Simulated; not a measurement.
# What other settings do to the phonons of TiAl (Pm-3m)

Which inputs matter for the phonons of TiAl (Pm-3m), and which break the run?

Calculated with an electronic-structure code; DFT LDA, scalar-relativistic, plane waves, PAW.

The database entry behind the starting cell lists a temperature of 1381 K, so it need not match the best structure at ambient conditions.

### 1. The structure

The structure is cubic, space group Pm-3m (No. 221). The conventional cell has a = 3.124 Å, b = 3.124 Å, c = 3.124 Å, α = 90.00°, β = 90.00°, γ = 90.00°. Ti has 8 Al at 2.71 Å nearest. Nearest to Al lie 8 Ti at 2.71 Å. Farther neighbours are not listed.

As a file:

```cif
data_structure
_symmetry_space_group_name_H-M 'Pm-3m'
_symmetry_Int_Tables_number 221
_cell_length_a 3.1242
_cell_length_b 3.1242
_cell_length_c 3.1242
_cell_angle_alpha 90.000
_cell_angle_beta 90.000
_cell_angle_gamma 90.000
_cell_volume 30.49
loop_
_atom_site_label
_atom_site_type_symbol
_atom_site_symmetry_multiplicity
_atom_site_Wyckoff_symbol
_atom_site_fract_x
_atom_site_fract_y
_atom_site_fract_z
_atom_site_occupancy
Ti1 Ti 1 b 0.50000 0.50000 0.50000 1
Al1 Al 1 a 0.00000 0.00000 0.00000 1
```

### 2. Modes at Γ

The cell comes from relaxations at this level that are not shown. The zone centre comes first: it holds the modes that light can see, as far as symmetry allows. No field response is asked, since the mesh shows no gap.

The input, input.yaml:

```yaml
crystal:
  lattice:
    - [3.1242198621, 0.0, 0.0]
    - [0.0, 3.1242198621, 0.0]
    - [0.0, 0.0, 3.1242198621]
  atoms:
    - { symbol: Ti, position: [0.5, 0.5, 0.5] }
    - { symbol: Al, position: [0.0, 0.0, 0.0] }
kpoints:
  mp_grid: { grid: [16, 16, 16] }
hamiltonian:
  xc: lda
scf:
  occupations: { method: methfessel_paxton, width: 0.2 }
output:
  eigenvalues: true
phonons:
  method: dfpt
```

Run with:

```sh
dft run input.yaml --threads 4 --pin off --max-ram 7168MiB --backend cpu --events-out ev --progress --plain --runs-dir out
```

Numbers of over 12 decimals in the logs are rounded to 6 here.

What it wrote:

```text
Engine: dft, aarch64-unknown-linux-gnu
Pseudopotentials: kind: paw
Pseudopotential: Ti, paw, valence charge 12, recommended cutoff 420 eV (normal), Ti.paw
Pseudopotential: Al, paw, valence charge 3, recommended cutoff 420 eV (normal), Al.paw
Functional definition: SPW92
  exchange = slater_x
  correlation = pw_c
Crystal: 2 atoms, lattice volume = 30.495 Å³
Basis set: ecut = 420 eV, 619 PW (Γ), exchange–correlation on 48×48×48 points (8 copies of the dense FFT grid, shifted against one another)
Bands: 12, of which v1, the nominal top of the filled ones, is band 8 counted from 1 (7 counted from 0)
Symmetry: 48 space group operations
k-points: 405 of 4096 (irreducible under 8 space group operations, time reversal used)
Non-local potential: Ti, projectors of the file, l = 0: 3, l = 1: 2, l = 2: 3, l = 3: 1
Non-local potential: Al, projectors of the file, l = 0: 2, l = 1: 2, l = 2: 1
PAW form: soft (Blöchl's): semilocal exchange-correlation on the pseudo side does not see the compensation charge
PAW frozen core: Ti, regenerated for the run's functional, and the local potential with it (the file was generated under x = pbe(κ = 0.804, μ = 0.219515), c = pbe(β = 0.066725))
PAW frozen core: Al, regenerated for the run's functional, and the local potential with it (the file was generated under x = pbe(κ = 0.804, μ = 0.219515), c = pbe(β = 0.066725))
PAW one-centre angular grid: Ti, 590 points (default); XC on 64 Gauss nodes
PAW one-centre angular grid: Al, 110 points (default); XC on 64 Gauss nodes
Initial density: superposition of atomic densities (neutral atoms: chi_scale 0, normalization atom), corrected by the library's trained network
Initial wavefunctions: pseudopotential atomic-orbital guess
Functional: x = slater, c = lda
SCF iter   1: F=—  HF=-2963.745121 eV  |F-HF|=—  |Δ(HF+E_count)|=         —  Δρ=8.54e-3  dr2=3.36e-2  ethr=1.77e-3  ⟨swp⟩=5.0  Hψ=24959  notcnv=0
preconditioner: auto → none  [metal: Δε(μ)=0.009 eV  Ē_g=5.461 eV  σ=0.200 eV  W_gap=0.04  n_scr=6 (ndim 8)  ℏωp=17.8 eV  f_vac=0.000  D(μ)=2.51/eV (n_scr^D=26)  sad-step TF]
SCF iter   2: F=—  HF=-2963.741269 eV  |F-HF|=—  |Δ(HF+E_count)|=   3.85e-3  S|Δr|=    0.00e0  Δρ=5.92e-3  dr2=1.77e-2  ethr=2.24e-4  ⟨swp⟩=1.0  Hψ=8100  notcnv=0
SCF iter   3: F=—  HF=-2963.737111 eV  |F-HF|=—  |Δ(HF+E_count)|=   4.16e-3  S|Δr|=    0.00e0  Δρ=5.35e-4  dr2=2.70e-5  ethr=1.18e-4  ⟨swp⟩=2.0  Hψ=5652  notcnv=0
SCF iter   4: F=—  HF=-2963.737128 eV  |F-HF|=—  |Δ(HF+E_count)|=   1.72e-5  S|Δr|=    0.00e0  Δρ=5.72e-5  dr2=8.67e-7  ethr=1.80e-7  ⟨swp⟩=2.4  Hψ=7185  notcnv=0
SCF iter   5: F=—  HF=-2963.737127 eV  |F-HF|=—  |Δ(HF+E_count)|=   1.72e-6  S|Δr|=    0.00e0  Δρ=1.41e-5  dr2=5.08e-8  ethr=5.78e-9  ⟨swp⟩=2.6  Hψ=8131  notcnv=0
SCF iter   6: F=—  HF=-2963.737127 eV  |F-HF|=—  |Δ(HF+E_count)|=   1.72e-8  S|Δr|=    0.00e0  Δρ=1.11e-6  dr2=6.75e-10  ethr=3.39e-10  ⟨swp⟩=2.2  Hψ=7724  notcnv=0
SCF iter   7: F=—  HF=-2963.737127 eV  |F-HF|=—  |Δ(HF+E_count)|=  2.00e-10  S|Δr|=    0.00e0  Δρ=1.51e-7  dr2=1.00e-11  ethr=4.50e-12  ⟨swp⟩=2.1  Hψ=6257  notcnv=0
SCF iter   8: F=-2963.737127 eV  HF=-2963.737127 eV  |F-HF|=4.55e-13  |Δ(HF+E_count)|=  1.36e-12  S|Δr|=    0.00e0  Δρ=1.25e-8  dr2=7.43e-14  ethr=1.00e-12  ⟨swp⟩=4.6  Hψ=15030  notcnv=0
the search or the solves at the SCF's close seem to have found levels that the self-consistency loop had missed (the run counts 2). By its estimate they hold under 1e-12 electrons; where the run keeps them, the occupations were computed again with them
SCF 1 converged in 8 iterations: F = -2963.737127 eV  dr2 = 7.43e-14
  greatest PAW one-centre occupation: 0.999 electrons in one spin orbital (limit 2), on the Ti atom at site 0 (counted from 0), in its partial waves of l = 0
DFPT response loops at Γ: preconditioner auto → Kerker (q_TF=auto, 2.424 Å⁻¹) (partly filled bands, converged f_vac=0.000); β = 1.00, the filter's whole step (`scf.mixing.beta` (0.50) is not read by the response loops under this deck's `scf.mixing.preconditioner`; to damp them name `kerker` or `kerker_dos`, under which they read `scf.mixing.beta`, and type it under 1.00, their step now; both keys bind the ground state too); Broyden in place of MSR1
SCF converged after 8 iterations
Stability not checked: this state was not tested for a lower state beside it, because cold or Methfessel-Paxton smearing, or corrected tetrahedra, fill the levels in a way that the test cannot read (fill_not_monotonic; see scf.lower_state_search)
Free energy (F): -2963.737127 eV
Harris-Foulkes:  -2963.737127 eV  (|F-HF|=4.55e-13)
Internal energy: -2963.734004 eV  (E = F + TS)
E sigma→0 (E₀):  -2963.736346 eV
Entropy (-TS):   -0.003122 eV (-1.561 meV/atom)
Fermi energy:    11.874417 eV
--- Per-component energies (eV) ---
  E_band       = -152.902421
  E_kinetic    = 298.568270
  E_local      = -999.562513  (includes V_loc(G=0)·N_el)
  E_nonlocal   = 24.134954
  E_hartree    = 426.655434
  E_xc         = -137.244378
  E_vxc        = -152.529179  (∫ρ·V_xc dr)
  E_paw        = -1443.199509  (= ΣΔE_a)
  E_vpaw       = -176.824910  (= ΣTr[D̂ρ^β])
  E_aug_tail   = 0.000099  (compensation charges beyond the density's cutoff)
  E_ewald      = -1133.468028
  E_core_change = 0.381667  (= ΣΔE_core)
  E_smearing   = -0.003122  (= −TS)
  E_closure    = 0.000000  (closes the sum)
  Σ components = -2963.737127   (vs F -2963.737127, Δ=0.00e0)
--- Band table (eV; the first three rows and the last of 405) ---
  k-point 0: bands = [... 4 lower, 2.4397, 10.3302, 10.3302, 13.7448, 13.7448, 13.7448, 16.5422, 16.5422]
  k-point 1: bands = [... 4 lower, 2.5050, 10.3038, 10.3600, 13.6278, 13.6278, 13.7531, 16.2658, 16.7047]
  k-point 2: bands = [... 4 lower, 2.6995, 10.1963, 10.4468, 13.3439, 13.3439, 13.7768, 15.6783, 17.1271]
  k-point 404: bands = [... 4 lower, 8.6310, 8.6310, 8.6310, 12.7342, 14.8850, 14.8850, 15.0034, 15.0034]
--- Phonons (Γ-DFPT): 2 representative perturbations + reference, on 405 of 4096 k-points (Σ response iterations 6) ---
  k mesh reduced under 8 symmetry operations, with k and −k counted as one. Each operation leaves every solved perturbation unchanged. A smaller set is not used because it would not reduce the number of displacements times k-points to solve
  ASR residual: 9.259e-6 → 0.000e0 eV/Å²; symmetrization residual: 9.404e-8 eV/Å²
  ASR residual per site (eV/Å²): 9.26e-6 1.02e-6
  Γ frequencies (cm⁻¹): 0.00 0.00 0.00 327.68 327.68 327.68
  non-analytic LO–TO correction: not included (Born effective charges unavailable; polar crystals: no LO–TO splitting at Γ)
```

Wall time 9.2 s (4 threads of Arm Neoverse V2, shared host); peak memory 0.72 GiB.

Reading the cycles: dr2 is the Hartree energy of the density residual (eV), the measure of convergence; HF is the Harris–Foulkes estimate of the energy, which meets the free energy F at convergence.

Numbers from this step:

| Property | Result |
| --- | --- |
| volume per atom | 15.25 Å³ |
| gap on the k-mesh | 0 eV |
| sum-rule residual before enforcement | 9.26e-6 eV/Å² |
| point group | m-3m |
| highest optical mode at the zone centre (no LO-TO term) | 327.7 cm⁻¹ |
| lowest optical zone-centre mode | 327.7 cm⁻¹ |

Patterns of degenerate modes are one choice out of their space. Modes at Γ, with each element's share of the kinetic energy:

| mode | frequency (cm⁻¹) | symmetry | Ti % | Al % |
| --- | --- | --- | --- | --- |
| 1 | 0.0 | acoustic | 64 | 36 |
| 2 | 0.0 | acoustic | 64 | 36 |
| 3 | 0.0 | acoustic | 64 | 36 |
| 4 | 327.7 | T1u | 36 | 64 |
| 5 | 327.7 | T1u | 36 | 64 |
| 6 | 327.7 | T1u | 36 | 64 |

Displacements in mode 4 (327.7 cm⁻¹), the largest set to 1:
```
Ti1  0.00 -0.56  0.00
Al2  0.00  1.00  0.00
```

Before it was imposed, the acoustic sum rule was missed by 9.3e-6 eV/Å². Small misses are needed for a sound result but don't prove that mesh and cutoff are converged. The lowest optical mode is real, 328 cm⁻¹.

### 3. Phonons on a q mesh

Stability and thermal properties need the whole zone. Linear response on a 4×4×4 q mesh gives force constants as far as a supercell of that size would.

input.yaml: that of step 2 with these lines changed.

```diff
@@ -18 +18,8 @@
   method: dfpt
+  qmesh: [4, 4, 4]
+  temperatures: { t_max: 1000, t_step: 50 }
+  qpath:
+    path:
+      - [[0.0, 0.0, 0.0], [0.0, 0.5, 0.0], [0.5, 0.5, 0.0], [0.0, 0.0, 0.0], [0.5, 0.5, 0.5], [0.0, 0.5, 0.0]]
+      - [[0.5, 0.5, 0.5], [0.5, 0.5, 0.0]]
+    npoints: 10
```

What it wrote:

```text
[...]
Crystal: 2 atoms, lattice volume = 30.495 Å³
Basis set: ecut = 420 eV, 619 PW (Γ), exchange–correlation on 48×48×48 points (8 copies of the dense FFT grid, shifted against one another)
Bands: 12, of which v1, the nominal top of the filled ones, is band 8 counted from 1 (7 counted from 0)
Symmetry: 48 space group operations
k-points: 165 of 4096
[...]
SCF iter   1: F=—  HF=-2963.745154 eV  |F-HF|=—  |Δ(HF+E_count)|=         —  Δρ=8.54e-3  dr2=3.36e-2  ethr=1.77e-3  ⟨swp⟩=5.0  Hψ=10186  notcnv=0
[...]
SCF iter   8: F=-2963.737127 eV  HF=-2963.737127 eV  |F-HF|=1.82e-12  |Δ(HF+E_count)|=  1.82e-12  S|Δr|=    0.00e0  Δρ=1.26e-8  dr2=7.71e-14  ethr=1.00e-12  ⟨swp⟩=4.6  Hψ=6135  notcnv=0
[...]
SCF 1 converged in 8 iterations: F = -2963.737127 eV  dr2 = 7.71e-14
[...]
phonons: the bands overlap, so this run is a metal and interpolates without the dipole-dipole term. If the crystal is really an insulator or semiconductor, its LO-TO splitting is missing
NSCF: frozen V_eff on 165 k-points
[...]
DFPT response loops at q = (0, 0, 0) (fractional): preconditioner auto → Kerker (q_TF=auto, 2.424 Å⁻¹) (partly filled bands, converged f_vac=0.000); β = 1.00, the filter's whole step (`scf.mixing.beta` (0.50) is not read by the response loops under this deck's `scf.mixing.preconditioner`; to damp them name `kerker` or `kerker_dos`, under which they read `scf.mixing.beta`, and type it under 1.00, their step now; both keys bind the ground state too); Broyden in place of MSR1
[...]
SCF converged after 8 iterations
[...]
Free energy (F): -2963.737127 eV
[...]
Internal energy: -2963.734004 eV  (E = F + TS)
E sigma→0 (E₀):  -2963.736346 eV
Entropy (-TS):   -0.003122 eV (-1.561 meV/atom)
Fermi energy:    11.874417 eV
[...]
--- Band table (eV; the first three rows and the last of 165) ---
  k-point 0: bands = [... 4 lower, 2.4397, 10.3302, 10.3302, 13.7448, 13.7448, 13.7448, 16.5422, 16.5422]
  k-point 1: bands = [... 4 lower, 2.5050, 10.3038, 10.3600, 13.6278, 13.6278, 13.7531, 16.2658, 16.7047]
  k-point 2: bands = [... 4 lower, 2.6995, 10.1963, 10.4468, 13.3439, 13.3439, 13.7768, 15.6783, 17.1271]
  k-point 164: bands = [... 4 lower, 8.6310, 8.6310, 8.6310, 12.7342, 14.8850, 14.8850, 15.0034, 15.0034]
--- Phonons (Γ-DFPT): 2 representative perturbations + reference (Σ response iterations 6) ---
  ASR residual: 4.707e-6 → 0.000e0 eV/Å²; symmetrization residual: 4.220e-7 eV/Å²
  ASR residual per site (eV/Å²): 4.71e-6 3.95e-7
  Γ frequencies (cm⁻¹): 0.00 0.00 0.00 327.68 327.68 327.68
--- Phonons (arbitrary-q DFPT): 10 irreducible q on the 4×4×4 mesh ---
  q = [0.0000, 0.0000, 0.0000] (star 1, of the zone-centre solve; hermiticity 1.24e-7, symmetrization 2.69e-13): -0.00 -0.00 0.00 327.68 327.68 327.68
  q = [0.0000, 0.0000, 0.2500] (star 6, 4 solved perturbations in 4032 linear systems a pass and spin channel, the states on 1296 of 4096 k-point pairs; hermiticity 1.93e-7, symmetrization 6.32e-13): 113.09 113.09 129.64 310.20 310.20 310.26
[...]
q = [0.0000, 0.2500, -0.5000] (star 12, 6 solved perturbations on 1296 of 4096 k-point pairs; hermiticity 2.17e-7, symmetrization 8.16e-15): 69.52 108.54 211.79 276.46 329.04 331.79
[...]
sum rule: each row above includes the acoustic sum rule's correction from the zone centre's row sums; it moved no ω² by more than (0.16 cm⁻¹)²
  mesh force constants: q→R imaginary residual 4.30e-18; ASR residual 4.707e-6 → 0.000e0 eV/Å²; symmetrization residual 3.553e-15 eV/Å²
  interpolated dispersion: 62 rows × 6 modes
  density of states and harmonic sums: on the 20×20×20 q-mesh, interpolated from the force constants of a 4×4×4 supercell (no non-analytic term)
  largest difference from the sums on the solved wave vectors: F 1.14e-2 eV, S 2.19e-5 and C_V 1.05e-5 eV/K
  zero-point energy: 0.080692 eV/cell   skipped modes (ω ≤ 0): 135, of them read as no rigid motion or as one in doubt: 132 (4.498e-1 modes/cell left out, lowest -126.94 cm⁻¹)   left out of the sums: 7.50e-2 of the cell's modes: C_V's classical limit lies that fraction below 3 k_B per atom; for a crystal, a wire or a layer, F and S can be off by more, and a phonons.interpolated_qmesh denser along its periods is the remedy for the sampling
```

The job ended after 4.7 min (4 threads; peak memory 2.2 GiB; 18 min of CPU time).

This step gave:

```
sum-rule residual before enforcement                    : 4.71e-6 eV/Å²
lowest frequency on the path                            : -126.9 cm⁻¹
highest frequency on the path or at a solved wavevector : 352.6 cm⁻¹
lowest mode on the q mesh (acoustic modes at Γ apart)   : -126.9 cm⁻¹
```

Frequencies (cm⁻¹) solved at each irreducible wavevector; negative means imaginary. Frequencies by wavevector, by row:

| q in reciprocal lattice units | star | mode 1 | mode 2 | mode 3 | mode 4 | mode 5 | mode 6 |
| --- | --- | --- | --- | --- | --- | --- | --- |
| 0 0 0 | 1 | 0 | 0 | 0 | 327.7 | 327.7 | 327.7 |
| 0 0 0.25 | 6 | 113.1 | 113.1 | 129.6 | 310.2 | 310.2 | 310.3 |
| 0 0 -0.5 | 3 | 209.1 | 209.1 | 216.6 | 265.5 | 268.5 | 268.5 |
| 0 0.25 0.25 | 12 | -77.9 | 151.1 | 217.1 | 272.8 | 302.2 | 347.3 |
| 0 0.25 -0.5 | 12 | 69.5 | 108.5 | 211.8 | 276.5 | 329 | 331.8 |
| 0 -0.5 -0.5 | 3 | -126.9 | -126.9 | 215.6 | 288.6 | 350.1 | 350.1 |
| 0.25 0.25 0.25 | 8 | 105.3 | 105.3 | 187.7 | 305.1 | 321.3 | 321.3 |
| 0.25 0.25 -0.5 | 12 | 109.6 | 112.8 | 215.1 | 268.1 | 327.1 | 336 |
| 0.25 -0.5 -0.5 | 6 | 61.8 | 61.8 | 225.1 | 266.4 | 321 | 321 |
| -0.5 -0.5 -0.5 | 1 | 195.4 | 195.4 | 195.4 | 244.6 | 244.6 | 244.6 |

Symmetry leaves 10 wavevectors to solve. The lowest mode among them, the acoustic zeros apart, lies at q = (0, -0.5, -0.5) and is imaginary, 126.9i cm⁻¹, so the energy falls along it.

### 4. Test: finite displacements in the unit cell alone

The change under test: finite displacements in the unit cell alone. Against the base run the input also has a cap on SCF iterations.

input.yaml, the sections that differ from step 3:

```yaml
scf:
  occupations: { method: methfessel_paxton, width: 0.2 }
  max_iter: 70
phonons:
  method: fd
# crystal, kpoints, hamiltonian, output: as in step 3
```

What it wrote:

```text
Error: invalid value for `phonons.supercell`: required by the finite-displacement method on a deck with neither qmesh nor qpoints — the diagonal repeat sets the real-space truncation of the force constants; set supercell: [n1, n2, n3], or qmesh: [n1, n2, n3] to solve the wavevectors of that mesh each in its own smallest supercell, or method: dfpt for the supercell-free response
```

Run time: 0.02 s. Hardware: 4 threads; peak memory 0.03 GiB.

The input was rejected at the start.

The program's message: “Error: invalid value for `phonons.supercell`: required by the finite-displacement method on a deck with neither qmesh nor qpoints — the diagonal repeat sets the real-space truncation of the force cons …”

The fault put into the input: finite displacements without a supercell.

### 5. Test: listed wavevectors

The change under test: listed wavevectors. Wavevectors can be solved one by one, with no interpolation.

input.yaml: that of step 4 with these lines changed.

```diff
@@ -14,3 +14,2 @@
   occupations: { method: methfessel_paxton, width: 0.2 }
-  max_iter: 70
 output:
@@ -18,2 +17,3 @@
 phonons:
-  method: fd
+  method: dfpt
+  qpoints: [[0.5, 0, 0], [0.5, 0.5, 0], [0.25, 0, 0]]
```

What it wrote:

```text
[...]
Crystal: 2 atoms, lattice volume = 30.495 Å³
Basis set: ecut = 420 eV, 619 PW (Γ), exchange–correlation on 48×48×48 points (8 copies of the dense FFT grid, shifted against one another)
Bands: 12, of which v1, the nominal top of the filled ones, is band 8 counted from 1 (7 counted from 0)
Symmetry: 48 space group operations
k-points: 165 of 4096
[...]
SCF iter   1: F=—  HF=-2963.745154 eV  |F-HF|=—  |Δ(HF+E_count)|=         —  Δρ=8.54e-3  dr2=3.36e-2  ethr=1.77e-3  ⟨swp⟩=5.0  Hψ=10186  notcnv=0
[...]
SCF iter   8: F=-2963.737127 eV  HF=-2963.737127 eV  |F-HF|=1.82e-12  |Δ(HF+E_count)|=  1.82e-12  S|Δr|=    0.00e0  Δρ=1.26e-8  dr2=7.71e-14  ethr=1.00e-12  ⟨swp⟩=4.6  Hψ=6135  notcnv=0
[...]
SCF 1 converged in 8 iterations: F = -2963.737127 eV  dr2 = 7.71e-14
[...]
SCF converged after 8 iterations
[...]
Free energy (F): -2963.737127 eV
[...]
Internal energy: -2963.734004 eV  (E = F + TS)
E sigma→0 (E₀):  -2963.736346 eV
Entropy (-TS):   -0.003122 eV (-1.561 meV/atom)
Fermi energy:    11.874417 eV
[...]
--- Band table (eV; the first three rows and the last of 165) ---
  k-point 0: bands = [... 4 lower, 2.4397, 10.3302, 10.3302, 13.7448, 13.7448, 13.7448, 16.5422, 16.5422]
  k-point 1: bands = [... 4 lower, 2.5050, 10.3038, 10.3600, 13.6278, 13.6278, 13.7531, 16.2658, 16.7047]
  k-point 2: bands = [... 4 lower, 2.6995, 10.1963, 10.4468, 13.3439, 13.3439, 13.7768, 15.6783, 17.1271]
  k-point 164: bands = [... 4 lower, 8.6310, 8.6310, 8.6310, 12.7342, 14.8850, 14.8850, 15.0034, 15.0034]
[...]
ASR residual: 4.707e-6 → 0.000e0 eV/Å²; symmetrization residual: 4.220e-7 eV/Å²
  ASR residual per site (eV/Å²): 4.71e-6 3.95e-7
  Γ frequencies (cm⁻¹): 0.00 0.00 0.00 327.68 327.68 327.68
[...]
--- Phonons (arbitrary-q DFPT): 3 explicit q-points ---
  q = [0.5, 0, 0] (4 solved perturbations in 2268 linear systems a pass and spin channel, the states on 729 of 4096 k-point pairs; hermiticity 3.78e-14, symmetrization 3.27e-13): 209.06 209.06 216.61 265.46 268.49 268.49
[...]
```

Wall time 68 s (4 threads); peak memory 1.4 GiB; 4.4 min of CPU time.

Frequencies (cm⁻¹) solved at each listed wavevector; negative means imaginary. Points related by symmetry give equal rows. Frequencies by wavevector, by row:

| q in reciprocal lattice units | mode 1 | mode 2 | mode 3 | mode 4 | mode 5 | mode 6 |
| --- | --- | --- | --- | --- | --- | --- |
| 0.5 0 0 | 209.1 | 209.1 | 216.6 | 265.5 | 268.5 | 268.5 |
| 0.5 0.5 0 | -126.9 | -126.9 | 215.6 | 288.6 | 350.1 | 350.1 |
| 0.25 0 0 | 113.1 | 113.1 | 129.6 | 310.2 | 310.2 | 310.3 |

Patterns of degenerate modes are one choice out of their space. The modes at Γ (shares of kinetic energy by element, %):

(Unchanged from step 2.)

Solved one by one, the lowest modes are 209.1 cm⁻¹ at q = (0.5, 0, 0), -126.9 cm⁻¹ at q = (0.5, 0.5, 0) and 113.1 cm⁻¹ at q = (0.25, 0, 0).

[end of part 1 of 2]

[Logs are printed without paths, hosts, clocks, repeated set-up lines and the standing remarks that a program may print on its own settings, such as how far it seeks lower states.]

[Hosts, paths, dates, database ids (printed as entryN), source tags and the programs' standing remarks are cut or masked in the printed files.]
